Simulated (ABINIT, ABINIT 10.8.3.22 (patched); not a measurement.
# NaHO (R3m): RPA correlation energy against the basis

How does the RPA correlation energy of NaHO (R3m) approach its basis limit?

Program: ABINIT 10.8.3.22 (patched build). Level of theory: LDA and many-body steps on it, plane waves. Results are calculated unless marked as measured.

**1. The structure**

The structure is trigonal, space group R3m (No. 160). The conventional cell has a = 3.811 Å, b = 3.811 Å, c = 7.622 Å, α = 90.00°, β = 90.00°, γ = 120.00°. Nearest to Na lie 3 H at 2.26 Å and 6 O at 2.44 to 2.65 Å. Nearest to H lie 1 O at 0.97 Å and 3 Na at 2.26 Å. O has 1 H at 0.97 Å and 6 Na at 2.44 to 2.65 Å nearest. Farther neighbours and most contacts between anions are not listed.

The cell and positions are those that the Materials Project relaxed with its own functionals (PBE, PBE+U or r2SCAN), kept fixed.

**2. Empty states on the mesh, 4×4×4 mesh, 113 bands**

This step: ABINIT 10.8.3.22 (patched build); DFT, LDA, plane waves, norm-conserving pseudopotentials.

The sums over transitions need many empty states on a uniform mesh; this step solves for them.

Contents of run.abi:

```
acell 3*1.0 Angstrom
rprim 
  1.905653384186 1.100229494321 2.540512334809
  -1.905653384186 1.100229494321 2.540512334809
  0.000000000000 -2.200458988704 2.540512334782
ntypat 3
znucl 11 1 8
natom 3
typat 1 2 3
xred 
  0.014030000000 0.014030000000 0.014030000000
  0.613306000000 0.613306000000 0.613306000000
  0.485869000000 0.485869000000 0.485869000000
pp_dirpath "pseudos"
pseudos "Na.upf, H.upf, O.upf"
ecut 38
ngkpt 4 4 4
nshiftk 1
shiftk 0 0 0
kptopt 1
chksymbreak 0
iscf -2
irdden 1
istwfk *1
nband 113
nbdbuf 10
tolwfr 1e-09
nstep 60
prtvol 0
indata_prefix "in"
outdata_prefix "out"
tmpdata_prefix "tmp"
```

Started as:

```
$ abinit run.abi > log
```

Numbers of over 12 decimals in the logs are rounded to 6 here.

Output:

```text
.Version 10.8.3.22 of ABINIT. v10.8.2 released Aug 2026.

 Symmetries : space group R3 m (#160); Bravais hR (rhombohedral)
[... echo of the input left out ...]
== DATASET  1 ==================================================================
-   mpi_nproc: 1, omp_nthreads: -1 (-1 if OMP is not activated)

--- !DatasetInfo
iteration_state: {dtset: 1, }
dimensions: {natom: 3, nkpt: 13, mband: 113, nsppol: 1, nspinor: 1, nspden: 1, mpw: 2428, }
cutoff_energies: {ecut:  38.0, pawecutdg:  -1.0, }
electrons: {nelect:   1.60000000E+01, charge:   0.00000000E+00, occopt:   1.00000000E+00, tsmear:   1.00000000E-02, }

 Real(R)+Recip(G) space primitive vectors, cartesian coordinates (Bohr,Bohr^-1):
 R(1)=  3.6011630  2.0791324  4.8008725  G(1)=  0.1388440  0.0801616  0.0694318
 R(2)= -3.6011630  2.0791324  4.8008725  G(2)= -0.1388440  0.0801616  0.0694318
 R(3)=  0.0000000 -4.1582648  4.8008725  G(3)=  0.0000000 -0.1603233  0.0694318
 Unit cell volume ucvol=  2.1567329E+02 bohr^3
 Angles (23,13,12)=  6.90815328E+01  6.90815328E+01  6.90815328E+01 degrees

 getcut: wavevector=  0.0000  0.0000  0.0000  ngfft=  36  36  36
         ecut(hartree)=     38.000   => boxcut(ratio)=   2.04363

--- Pseudopotential description ------------------------------------------------
- Na Generated using ONCVPSP code by D. R. Hamann
- 11.00000   9.00000  180309                  znucl, zion, pspdat
12 -1012 1 -1 1968                            pspcod,pspxc,lmax,lloc,mmax
     nproj     2     2     0
  pspatm : epsatm=    9.37365322
         --- l  ekb(1:nproj) -->
             0    2.664741   -0.674314
             1   -6.796556   -2.419774
 pspatm: atomic psp has been read  and splines computed

- H Generated using ONCVPSP code by D. R. Hamann
-  1.00000   1.00000  180309                  znucl, zion, pspdat
12 -1012 1 -1 1180                            pspcod,pspxc,lmax,lloc,mmax
     nproj     2     1     0
  pspatm : epsatm=    0.35439867
         --- l  ekb(1:nproj) -->
             0   -1.665338   -0.519510
             1   -0.275071
 pspatm: atomic psp has been read  and splines computed

- O Generated using ONCVPSP code by D. R. Hamann
-  8.00000   6.00000  201201                  znucl, zion, pspdat
12 -1012 2 -1 926                             pspcod,pspxc,lmax,lloc,mmax
     nproj     2     2     1
  pspatm : epsatm=    6.27558587
         --- l  ekb(1:nproj) -->
[...]
2   -1.033686
 pspatm: atomic psp has been read  and splines computed

--------------------------------------------------------------------------------

================================================================================
 prteigrs : about to open file out_EIG
 Non-SCF case, kpt    1 (  0.00000  0.00000  0.00000), residuals and eigenvalues=
  2.01E-10  8.42E-11  5.75E-10  2.98E-11  2.34E-10  5.47E-11  1.45E-10  4.23E-10
  9.95E-10  4.72E-11  6.50E-10  4.69E-10  1.70E-10  2.26E-10  8.55E-10  1.83E-10
  7.95E-10  8.07E-10  2.87E-11  4.27E-10  2.83E-10  5.57E-10  2.38E-11  3.29E-10
[...]
3.05E-04
 -1.8105E+00 -7.9962E-01 -7.9962E-01 -7.9887E-01 -6.4460E-01 -1.4598E-01
 -2.5807E-02 -2.5807E-02  8.7194E-02  4.4655E-01  4.4655E-01  4.5892E-01
  5.9542E-01  6.3627E-01  6.3627E-01  7.0792E-01  7.0792E-01  8.2733E-01
[...]
4.0702E+00  4.0809E+00  4.1754E+00  4.1754E+00  4.1984E+00  4.2529E+00
  4.2774E+00  4.2912E+00  4.2912E+00  4.3555E+00  4.3555E+00  4.4560E+00
  4.4560E+00  4.4890E+00  4.5149E+00  4.6465E+00  4.6485E+00
 prteigrs : prtvol=0 or 1, do not print more k-points.

--- !ResultsGS
iteration_state: {dtset: 1, }
comment   : Summary of ground state results
lattice_vectors:
- [  3.6011630,   2.0791324,   4.8008725, ]
- [ -3.6011630,   2.0791324,   4.8008725, ]
- [  0.0000000,  -4.1582648,   4.8008725, ]
lattice_lengths: [   6.35134,    6.35134,    6.35134, ]
lattice_angles: [ 69.082,  69.082,  69.082, ] # degrees, (23, 13, 12)
lattice_volume:   2.1567329E+02
convergence: {deltae:  0.000E+00, res2:  0.000E+00, residm:  9.972E-10, diffor:  0.000E+00, }
etotal    :  -6.27573948E+01
entropy   :   0.00000000E+00
fermie    :  -2.58065891E-02
cartesian_stress_tensor: null
pressure_GPa: null
xred      :
- [  1.4030E-02,   1.4030E-02,   1.4030E-02, Na]
- [  6.1331E-01,   6.1331E-01,   6.1331E-01,  H]
- [  4.8587E-01,   4.8587E-01,   4.8587E-01,  O]
cartesian_forces: null
force_length_stats: {min: null, max: null, mean: null, }

 Integrated electronic density in atomic spheres:
 ------------------------------------------------
 Atom  Sphere_radius  Integrated_density
[...]
================================================================================

 ----iterations are completed or convergence reached----

 Mean square residual over all n,k,spin=   35.759E-11; max=  99.716E-11
 reduced coordinates (array xred) for    3 atoms
[...]
0.613306000000      0.613306000000      0.613306000000
       0.485869000000      0.485869000000      0.485869000000

 cartesian coordinates (angstrom) at end:
    1     -0.000000    -8.7e-13     0.106930
    2     -0.000000    -3.803e-11     4.674334
    3      0.000000    -3.012e-11     3.703069
 length scales=  1.889726125908  1.889726125908  1.889726125908 bohr
              =  1.000000000000  1.000000000000  1.000000000000 angstroms
 prteigrs : about to open file out_EIG
 Eigenvalues (hartree) for nkpt=  13  k points:
 kpt#   1, nband=113, wtk=  0.01563, kpt=  0.0000  0.0000  0.0000 (reduced coord)
[...]
4.07024    4.08089    4.17536    4.17536    4.19843    4.25291    4.27739    4.29117
   4.29117    4.35551    4.35551    4.45601    4.45602    4.48905    4.51485    4.64651
   4.64852
 prteigrs : prtvol=0 or 1, do not print more k-points.

== END DATASET(S) ==============================================================
================================================================================

 -outvars: echo values of variables after computation  --------
            nband         113
             nkpt          13
          spgroup         160
 [... the other variables as echoed above ...]

 Calculation completed.
```

Wall time 74 s (1 MPI rank of Intel Xeon Platinum 8375C at 2.90GHz (Ice Lake), shared host); peak memory 0.11 GiB.

Numbers from this step:

| Property | Result |
| --- | --- |
| gap | 3.075 eV |
| k of the valence top | 0, 0, 0 |
| k of the conduction bottom | 0, 0, 0 |
| least direct gap | 3.075 eV |
| k points computed | 13 |
| lowest point of the top converged band, above the valence top | 111.0954 eV |

On this mesh the gap is 3.075 eV.

The density comes from a self-consistent run that is not shown.

**3. RPA energy: 4×4×4 mesh, 23 bands, screening to 43.5 eV**

The RPA dielectric matrix is built and inverted for each q.

This step: RPA screening on LDA, plane waves, norm-conserving pseudopotentials.

Edit run.abi of step 2 so:

```diff
@@ -21,10 +21,15 @@
 chksymbreak 0
-iscf -2
-irdden 1
 istwfk *1
-nband 113
-nbdbuf 10
-tolwfr 1e-09
-nstep 60
-prtvol 0
+occopt 1
+irdwfk 1
+optdriver 3
+nband 23
+ecuteps 1.6
+inclvkb 2
+awtr 1
+symchi 1
+gwcalctyp 1
+nfreqre 0
+nfreqim 8
+gwrpacorr 1
 indata_prefix "in"
```

Started as:

```
$ abinit run.abi > log
```

Output:

```text
.Version 10.8.3.22 of ABINIT. v10.8.2 released Aug 2026.

 Symmetries : space group R3 m (#160); Bravais hR (rhombohedral)
[... echo of the input left out ...]
== DATASET  1 ==================================================================
-   mpi_nproc: 1, omp_nthreads: -1 (-1 if OMP is not activated)

--- !DatasetInfo
iteration_state: {dtset: 1, }
dimensions: {natom: 3, nkpt: 13, mband: 23, nsppol: 1, nspinor: 1, nspden: 1, mpw: 2428, }
cutoff_energies: {ecut:  38.0, pawecutdg:  -1.0, }
electrons: {nelect:   1.60000000E+01, charge:   0.00000000E+00, occopt:   1.00000000E+00, tsmear:   1.00000000E-02, }

 SCREENING: Calculation of the susceptibility and dielectric matrices

 Based on a program developped by R.W. Godby, V. Olevano, G. Onida, and L. Reining.
 Incorporated in ABINIT by V. Olevano, G.-M. Rignanese, and M. Torrent.
.Using double precision arithmetic ; gwpc =  8

[... cell and pseudopotentials left out ...]
--------------------------------------------------------------------------------

 ==== K-mesh for the wavefunctions ====
 Number of points in the irreducible wedge :    13
[... list of points left out ...]
 Together with  6 symmetry operations and time-reversal symmetry
 yields    64 points in the full Brillouin Zone.

 ==== Q-mesh for the screening function ====
 Number of points in the irreducible wedge :    13
[... list of points left out ...]
 Together with  6 symmetry operations and time-reversal symmetry
 yields    64 points in the full Brillouin Zone.

 setmesh: FFT mesh size selected  =    24x   24x   24
          total number of points  =        13824

 vcoul_init : cutoff-mode = AUXILIARY_FUNCTION
 q-points for optical limit:   1
     1)      0.000010    0.000020    0.000030

- screening: taking advantage of time-reversal symmetry
- Maximum band index for partially occupied states nbvw = 8
- Remaining bands to be divided among processors   nbcw = 15
- Number of bands treated by each node ~15

 Number of electrons calculated from density =   16.0000; Expected =   16.0000
 average of density, n =  0.074186
 r_s =    1.4764
 omega_plasma =   26.2735 [eV]

 calculating chi0 at frequencies [eV] :
  1    0.000000E+00    0.000000E+00
  2    0.000000E+00    1.343289E+03
  3    0.000000E+00    2.404413E+02
[...]
8    0.000000E+00    3.079585E+00
  9    0.000000E+00    5.512287E-01

--------------------------------------------------------------------------------
  q-point number  1        q = ( 0.000000, 0.000000, 0.000000) [r.l.u.]
--------------------------------------------------------------------------------
[... chi0 elements left out ...]
  [... further frequencies ...]

 For q-point:  0.000010 0.000020 0.000030
  dielectric constant =   2.3786
  dielectric constant without local fields =   2.5581

  Average fulfillment of the sum rule on Im[epsilon] for q-point    1 :     21.65  [%]
[... wings left out ...]
  q-point number  2        q = ( 0.250000, 0.000000, 0.000000) [r.l.u.]
--------------------------------------------------------------------------------
[... chi0 elements left out ...]
  [... further frequencies ...]

  Average fulfillment of the sum rule on Im[epsilon] for q-point    2 :     36.95  [%]

 [... 11 further q-points ...]
```

Wall time 9.9 s (1 MPI rank); peak memory 0.14 GiB.

Numbers from this step:

| Quantity | Value |
| --- | --- |
| ε∞ with local fields, on this mesh, along the program's q direction | 2.379 |
| the same without local fields | 2.558 |
| plasma frequency | 26.27 eV |
| plane waves in the screening matrix | 21 |
| RPA correlation energy | -2.992 eV |

Local fields lower ε∞ by 7 %. On a Γ-centred mesh this coarse the value itself is usually too large, while a short band sum pulls it down.

**4. RPA energy: 4×4×4 mesh, 41 bands, screening to 70.7 eV**

Edit run.abi of step 3 so:

```diff
@@ -25,4 +25,4 @@
 optdriver 3
-nband 23
-ecuteps 1.6
+nband 41
+ecuteps 2.6
 inclvkb 2
```

Started as:

```
$ abinit run.abi > log
```

Output:

```text
.Version 10.8.3.22 of ABINIT. v10.8.2 released Aug 2026.

 Symmetries : space group R3 m (#160); Bravais hR (rhombohedral)
[... echo of the input left out ...]
== DATASET  1 ==================================================================
-   mpi_nproc: 1, omp_nthreads: -1 (-1 if OMP is not activated)

--- !DatasetInfo
iteration_state: {dtset: 1, }
dimensions: {natom: 3, nkpt: 13, mband: 41, nsppol: 1, nspinor: 1, nspden: 1, mpw: 2428, }
cutoff_energies: {ecut:  38.0, pawecutdg:  -1.0, }
electrons: {nelect:   1.60000000E+01, charge:   0.00000000E+00, occopt:   1.00000000E+00, tsmear:   1.00000000E-02, }

 SCREENING: Calculation of the susceptibility and dielectric matrices

 Based on a program developped by R.W. Godby, V. Olevano, G. Onida, and L. Reining.
 Incorporated in ABINIT by V. Olevano, G.-M. Rignanese, and M. Torrent.
.Using double precision arithmetic ; gwpc =  8

[... cell and pseudopotentials left out ...]
--------------------------------------------------------------------------------

 ==== K-mesh for the wavefunctions ====
 Number of points in the irreducible wedge :    13
[...]
- Number of bands treated by each node ~33

 Number of electrons calculated from density =   16.0000; Expected =   16.0000
 average of density, n =  0.074186
 r_s =    1.4764
 omega_plasma =   26.2735 [eV]

 calculating chi0 at frequencies [eV] :
  1    0.000000E+00    0.000000E+00
  2    0.000000E+00    1.343289E+03
  3    0.000000E+00    2.404413E+02
[...]
8    0.000000E+00    3.079585E+00
  9    0.000000E+00    5.512287E-01

--------------------------------------------------------------------------------
  q-point number  1        q = ( 0.000000, 0.000000, 0.000000) [r.l.u.]
--------------------------------------------------------------------------------
[... chi0 elements left out ...]
  [... further frequencies ...]

 For q-point:  0.000010 0.000020 0.000030
  dielectric constant =   2.3898
  dielectric constant without local fields =   2.5976

  Average fulfillment of the sum rule on Im[epsilon] for q-point    1 :     39.96  [%]
[... wings left out ...]
  q-point number  2        q = ( 0.250000, 0.000000, 0.000000) [r.l.u.]
--------------------------------------------------------------------------------
[... chi0 elements left out ...]
  [... further frequencies ...]

  Average fulfillment of the sum rule on Im[epsilon] for q-point    2 :     54.47  [%]

 [... 11 further q-points ...]
```

Wall time 23 s (1 MPI rank); peak memory 0.2 GiB.

Numbers from this step:

- ε∞ with local fields, on this mesh, along the program's q direction: 2.390
- the same without local fields: 2.598
- plasma frequency: 26.27 eV
- plane waves in the screening matrix: 51
- RPA correlation energy: -5.986 eV

[end of part 1 of 2]

[Paths, hosts, dates, memory and timing lines, banners, echoed tables and standing remarks are left out of the program output.]

[Logs are printed without paths, hosts, clocks, repeated set-up lines and the standing remarks that a program may print on its own settings, such as how far it seeks lower states.]

[Runs of the session that timed out or met a known fault of the program may be left out.]

[Hosts, paths, dates, database ids (printed as entryN), source tags and the programs' standing remarks are cut or masked in the printed files.]

[G0W0 gaps are taken among the corrected bands and points alone; a level outside them can change the order at an edge.]

[Where the unnamed code stands beside ABINIT at settings called matched, ABINIT's density can come from a denser mesh and the files from another edition; pairs whose starting gaps differed by over 0.03 eV were left out, so agreement reads better than it is.]
